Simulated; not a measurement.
# PW (Pnma): Migdal–Eliashberg transition temperature, part 2 of 2

Wanted: λ, ω_log and Tc of PW (Pnma). The cell shown first is a relaxed one, from steps not shown here.

DFT PBEsol, scalar-relativistic, plane waves, PAW; PAW set soft_1.

So far, coupling constant λ: step 2 (resistivity: q 2×3×2, k 6×9×4, scattering 8×12×8) 0.411.

### 3. Electron–phonon run: q 2×4×2, k 6×12×6, scattering 12×16×8

The next rung changes the q mesh, which sets the reach of the force constants and couplings; the k mesh of the density and its response; the scattering mesh, which samples the Fermi surface.

input.yaml reads:

```yaml
crystal:
  lattice:
    - [5.6878416164, 0.0, 0.0]
    - [0.0, 3.2266435202, 0.0]
    - [0.0, 0.0, 6.2228042216]
  atoms:
    - { symbol: P, position: [0.818297603, 0.75, 0.5649239723] }
    - { symbol: P, position: [0.181702397, 0.25, 0.4350760277] }
    - { symbol: P, position: [0.681702397, 0.25, 0.0649239723] }
    - { symbol: P, position: [0.318297603, 0.75, 0.9350760277] }
    - { symbol: W, position: [-0.0132852968, 0.75, 0.1880296913] }
    - { symbol: W, position: [0.0132852968, 0.25, 0.8119703087] }
    - { symbol: W, position: [0.5132852968, 0.25, 0.6880296913] }
    - { symbol: W, position: [0.4867147032, 0.75, 0.3119703087] }
kpoints:
  mp_grid: { grid: [6, 12, 6] }
hamiltonian:
  xc: pbesol
  pseudopotentials: { kind: paw, paw: { folder: soft_1 }, xc_functional: pbe }
scf:
  occupations: { method: methfessel_paxton, width: 0.2 }
output:
  eigenvalues: true
phonons:
  method: dfpt
  qmesh: [2, 4, 2]
  temperatures: { t_max: 1000, t_step: 50 }
  qpath:
    path:
      - [[0.0, 0.0, 0.0], [0.5, 0.0, 0.0], [0.5, 0.5, 0.0], [0.0, 0.5, 0.0], [0.0, 0.0, 0.0], [0.0, 0.0, 0.5], [0.5, 0.0, 0.5], [0.5, 0.5, 0.5], [0.0, 0.5, 0.5], [0.0, 0.0, 0.5]]
      - [[0.5, 0.0, 0.0], [0.5, 0.0, 0.5]]
    npoints: 6
  electrical_resistivity:
    mesh: [12, 16, 8]
    temperatures: [20.0, 50.0, 80.0, 100.0, 150.0, 200.0, 273.0, 300.0, 400.0, 500.0, 600.0, 800.0]
  superconductivity: { mesh: [12, 16, 8] }
```

Started as:

```console
> dft run input.yaml --threads 16 --pin off --max-ram 92160MiB --backend cuda --events-out ev --progress --plain --runs-dir out --max-vram 78GiB
```

Numbers of over 12 decimals in the logs are rounded to 6 here.

Output:

```text
[...]
Crystal: 8 atoms, lattice volume = 114.205 Å³
Basis set: ecut = 420 eV, 2241 PW (Γ), exchange–correlation on 80×48×96 points (8 copies of the dense FFT grid, shifted against one another)
Bands: 46, of which v1, the nominal top of the filled ones, is band 38 counted from 1 (37 counted from 0)
Symmetry: 8 space group operations
k-points: 112 of 432
[...]
SCF iter   1: F=—  HF=-43995.194099 eV  |F-HF|=—  |Δ(HF+E_count)|=         —  Δρ=5.06e-2  dr2=2.71e0  ethr=3.10e-3  ⟨swp⟩=5.9  Hψ=21176  notcnv=0
[...]
SCF iter   2: F=—  HF=-43994.542144 eV  |F-HF|=—  |Δ(HF+E_count)|=   6.52e-1  S|Δr|=    0.00e0  Δρ=2.95e-2  dr2=8.56e-1  ethr=3.10e-3  ⟨swp⟩=2.0  Hψ=6780  notcnv=0
[...]
SCF iter   9: F=-43994.243990 eV  HF=-43994.243990 eV  |F-HF|=1.46e-11  |Δ(HF+E_count)|=  2.33e-10  S|Δr|=    0.00e0  Δρ=8.39e-8  dr2=8.39e-12  ethr=1.00e-12  ⟨swp⟩=4.7  Hψ=26056  notcnv=0
SCF 1 converged in 9 iterations: F = -43994.243990 eV  dr2 = 8.39e-12
[...]
SCF iter   2: F=—  HF=-43994.243990 eV  |F-HF|=—  |Δ(HF+E_count)|=   2.34e-4  S|Δr|=    0.00e0  Δρ=1.10e-7  dr2=1.66e-11  ethr=1.00e-12  ⟨swp⟩=3.2  Hψ=11903  notcnv=0
[...]
SCF 2 converged in 3 iterations: F = -43994.243990 eV  dr2 = 7.98e-12
[...]
SCF 3 converged in 9 iterations: F = -43994.243990 eV  dr2 = 8.54e-12
[...]
SCF converged after 9 iterations
[...]
vibrations of 16 cells: unjudged by the run; compare a larger repeat
[...]
--- Superconductivity: potentials and phonons of a 2×4×2 supercell ---
           mesh         λ    ħω_log (meV)  μ* declared at (meV)
        12×16×8    0.4251          19.401               24.992
          6×8×4    0.4164          19.608               25.324
  λ by the species' shares of the modes' patterns: P 0.1057, W 0.3194
[...]
0.08      1.935         1.974         1.770         1.775         1.871         1.877          1.876
      0.10      1.314         1.338         1.170         1.172         1.258         1.260          1.261
      0.12      0.831         0.844         0.724         0.724         0.797         0.798          0.799
      0.13      0.639         0.649         0.554         0.553         0.619         0.618          0.620
      0.14      0.478         0.486         0.414         0.412         0.471         0.470          0.471
      0.16      0.243         0.246         0.213         0.211         0.254         0.253          0.254
      0.20      0.035         0.035    none_found    none_found    none_found    none_found     none_found
  none_found: no transition down to 0.1 K
[...]
vibrations of 16 cells: unjudged by the run; compare a larger repeat
[...]
```

Run time: 3 min. Hardware: 1 × NVIDIA GB200 with 16 threads of Arm Neoverse V2, shared host; peak memory 8.3 GiB; 23 min of CPU time.

This step gave:

| Property | Result |
| --- | --- |
| zero point energy | 0.3713 eV/cell |
| highest frequency, solved or plainly interpolated | 426.9 cm⁻¹ |
| Debye temperature (second moment) | 513 K |
| resistivity at 300 K | 40.07 μΩ cm, mean of the axes |
| coupling constant λ | 0.4251 |
| density of states at the Fermi level | 1.566 states/eV a spin and cell |
| log mean phonon energy ħω_log | 19.4 meV |
| transport coupling constant λ_tr | 0.4248, 0.4422, 0.4307 (xx, yy, zz) |
| Drude plasma energy | 4.292, 3.815, 2.804 eV (xx, yy, zz) |
| resistivity times mean free path | 12.09, 16.03, 26.88 × 10⁻¹⁶ Ω m² (xx, yy, zz) |
| second-moment phonon energy ħω₂ | 24.99 meV |

An empty cell: under 1 mK by a formula, or no transition down to the floor of the Eliashberg search. Transition temperatures:

```csv
μ*,McMillan Tc (K),Allen–Dynes Tc (K),isotropic Fermi-surface Tc (K),isotropic full bandwidth Tc (K),anisotropic Fermi-surface Tc (K),anisotropic full bandwidth Tc (K),anisotropic narrow window Tc (K)
0.08,1.93,1.97,1.77,1.78,1.87,1.88,1.88
0.1,1.31,1.34,1.17,1.17,1.26,1.26,1.26
0.12,0.831,0.844,0.724,0.724,0.797,0.798,0.799
0.13,0.639,0.649,0.554,0.553,0.619,0.618,0.62
0.14,0.478,0.486,0.414,0.412,0.471,0.47,0.471
0.16,0.243,0.246,0.213,0.211,0.254,0.253,0.254
0.2,0.0346,0.035,-,-,-,-,-
```

The Eliashberg function α²F has structure finer than the step of the table below, so its rows give means over 2 meV, whole bins alone (the curve runs from 0.207 to 52.8 meV). Peaks (meV: height): α²F 12.6: 0.251, 18.4: 0.396, 19.2: 0.434, 38.7: 0.274, 49.5: 0.240; α²F tr 12.6: 0.278, 18.4: 0.415, 19.2: 0.443, 38.7: 0.256, 49.5: 0.250.

Eliashberg function α²F against phonon energy; means over each step:

```csv
phonon energy (meV),α²F,α²F tr
2,1.9e-4,4.1e-5
4,0.00153,8.0e-4
6,0.00498,0.00395
8,0.0134,0.0123
10,0.0365,0.0360
12,0.163,0.179
14,0.187,0.201
16,0.173,0.184
18,0.301,0.311
20,0.293,0.295
22,0.163,0.159
24,0.0212,0.0183
26,0,0
28,0,0
30,0,0
32,0,0
34,0,0
36,0.00515,0.00670
38,0.193,0.201
40,0.179,0.157
42,0.0794,0.0758
44,0.0721,0.0714
46,0.0788,0.0729
48,0.130,0.120
50,0.182,0.181
```

The Eliashberg function α²F has structure finer than the step of the table below, so its rows give means over 2 meV, whole bins alone (the curve runs from 0.207 to 52.8 meV). Peaks (meV: height): α²F 12.6: 0.251, 18.4: 0.396, 19.2: 0.434, 38.7: 0.274, 49.5: 0.240; P 38.7: 0.254, 39.5: 0.186, 40.8: 0.181, 49.5: 0.227, 50.7: 0.184; W 12.6: 0.232, 18.4: 0.377, 19.2: 0.408, 20.9: 0.258.

Table of Eliashberg function α²F by phonon energy; means over each step:

```csv
phonon energy (meV),α²F,P,W
2,1.9e-4,2.6e-5,1.6e-4
4,0.00153,2.1e-4,0.00134
6,0.00498,6.6e-4,0.00430
8,0.0134,0.00172,0.0117
10,0.0365,0.00417,0.0323
12,0.163,0.0140,0.149
14,0.187,0.0130,0.174
16,0.173,0.0117,0.162
18,0.301,0.0150,0.286
20,0.293,0.0144,0.279
22,0.163,0.00523,0.158
24,0.0212,5.4e-4,0.0207
26,0,0,0
28,0,0,0
30,0,0,0
32,0,0,0
34,0,0,0
36,0.00515,0.00463,5.2e-4
38,0.193,0.177,0.0160
40,0.179,0.168,0.0113
42,0.0794,0.0736,0.00578
44,0.0721,0.0676,0.00447
46,0.0788,0.0743,0.00453
48,0.130,0.124,0.00637
50,0.182,0.173,0.00917
```

Anisotropic full-bandwidth solution, weighted at the Fermi level. Gaps:

```csv
mu*,T (K),mean gap (meV),5 % (meV),95 % (meV),mean Z
0.1,0.315,0.187,0.152,0.225,1.42
0.1,0.63,0.179,0.145,0.215,1.42
0.1,0.945,0.144,0.117,0.173,1.42
0.1,1.13,0.0975,0.079,0.117,1.43
0.13,0.155,0.0909,0.0707,0.112,1.43
0.13,0.309,0.0866,0.0674,0.107,1.43
0.13,0.464,0.0698,0.0543,0.0862,1.43
0.13,0.556,0.0472,0.0367,0.0582,1.43
0.16,0.0631,0.0367,0.027,0.0467,1.43
0.16,0.126,0.0349,0.0257,0.0445,1.43
0.16,0.189,0.0281,0.0206,0.0357,1.43
0.16,0.227,0.0189,0.0139,0.0241,1.43
```

The dTc/da2F by phonon energy:

```csv
phonon energy (meV),dTc/da2F (K/meV)
2,-
4,3.06
6,2.37
8,1.94
10,1.64
12,1.42
14,1.25
16,1.12
18,1.00
20,0.913
22,0.835
24,0.769
26,0.711
28,0.661
30,0.615
32,0.576
34,0.540
36,0.509
38,0.480
40,0.454
42,0.431
44,0.409
46,0.389
48,0.371
50,0.354
52,0.339
```

Share of the Fermi-level states against lambda of a state:

```csv
lambda of a state,share of the Fermi-level states
0.3390,0.0052
0.3490,0.0388
0.3580,0.01
0.3680,0.0744
0.3780,0.0841
0.3880,0.092
0.3980,0.085
0.4070,0.0706
0.4170,0.0458
0.4270,0.0542
0.4370,0.0499
0.4460,0.0859
0.4560,0.0694
0.4660,0.0411
0.4760,0.0833
0.4860,0.0074
0.4950,0.0342
0.5050,0.0238
0.5150,0.0195
0.5250,0.0101
0.5350,0.0013
0.5440,0.0105
0.5540,0.0033
0.5640,0
```

### 4. Summary of results

```yaml
meshes: q 2×4×2, k 6×12×6, scattering 12×16×8
coupling_constant_lambda: 0.425
log_mean_phonon_energy_omega_log: 19.4 meV
allen_dynes_tc_at_mu_star_0p1: 1.34 K
allen_dynes_tc_at_mu_star_0p13: 0.649 K
anisotropic_eliashberg_tc_at_mu_star_0p1: 1.26 K
anisotropic_eliashberg_tc_at_mu_star_0p13: 0.618 K
```

In words: In the last run (PBEsol, q 2×4×2, k 6×12×6, scattering 12×16×8), with λ = 0.43 and ħω_log = 19.4 meV, Tc at μ* = 0.13 is 0.64 K by McMillan's formula, 0.65 K by Allen and Dynes's and 0.62 K by the anisotropic Eliashberg equations. Allen and Dynes's formula meets the measured 0.84 K at μ* near 0.12. Raising μ* from 0.10 to 0.16 lowers the Allen–Dynes value from 1.3 to 0.25 K. The mean gap at a quarter of Tc gives 2Δ/k_B Tc = 3.41, against 3.53 in weak-coupling theory. The gap spreads from 0.071 to 0.11 meV over nine tenths of the Fermi surface. By the run's own test λ is not converged in the fine mesh: it moves by 2 % between the two finest, and by up to 15 % in the other runs. The run's transport test calls it not converged in the mesh; ρ(300 K) moves by 16 % in the component that moves most. λ of these runs moves by 2 to 15 % between their two finest meshes, and Tc by more, so small gaps between the runs or to the measured value rank nothing. Over the runs, λ takes the values 0.411 and 0.425, in the order shown. No spin–orbit coupling, which matters for W. μ* is a typed number, phonons are harmonic, and spin fluctuations are left out; at μ* = 0.13 McMillan's formula turns 1 % in λ into about 6.8 % in Tc.

Comparison with the measured values:

| quantity | measured | Allen–Dynes, PBEsol, q 2×3×2, fine 8×12×8 | Eliashberg, PBEsol, q 2×3×2, fine 8×12×8 | Allen–Dynes, PBEsol, q 2×4×2, fine 12×16×8 | Eliashberg, PBEsol, q 2×4×2, fine 12×16×8 |
| --- | --- | --- | --- | --- | --- |
| superconducting transition temperature (μ* = 0.13) (kelvin) | 0.84 | 0.51 (-38.8 %) | 0.50 (-40.5 %) | 0.65 (-22.7 %) | 0.62 (-26.4 %) |

Measured values from arxiv:1901.04662 (2019).

**Verdict.** For the superconducting transition temperature, of the levels listed nearest comes Allen–Dynes, PBEsol, q 2×4×2, fine 12×16×8 (-22.7 %, a clear miss) and farthest Eliashberg, PBEsol, q 2×3×2, fine 8×12×8 (-40.5 %, a clear miss). Limits of convergence are named above.

[Logs are printed without paths, hosts, clocks, repeated set-up lines and the standing remarks that a program may print on its own settings, such as how far it seeks lower states.]

[Hosts, paths, dates, database ids (printed as entryN), source tags and the programs' standing remarks are cut or masked in the printed files.]
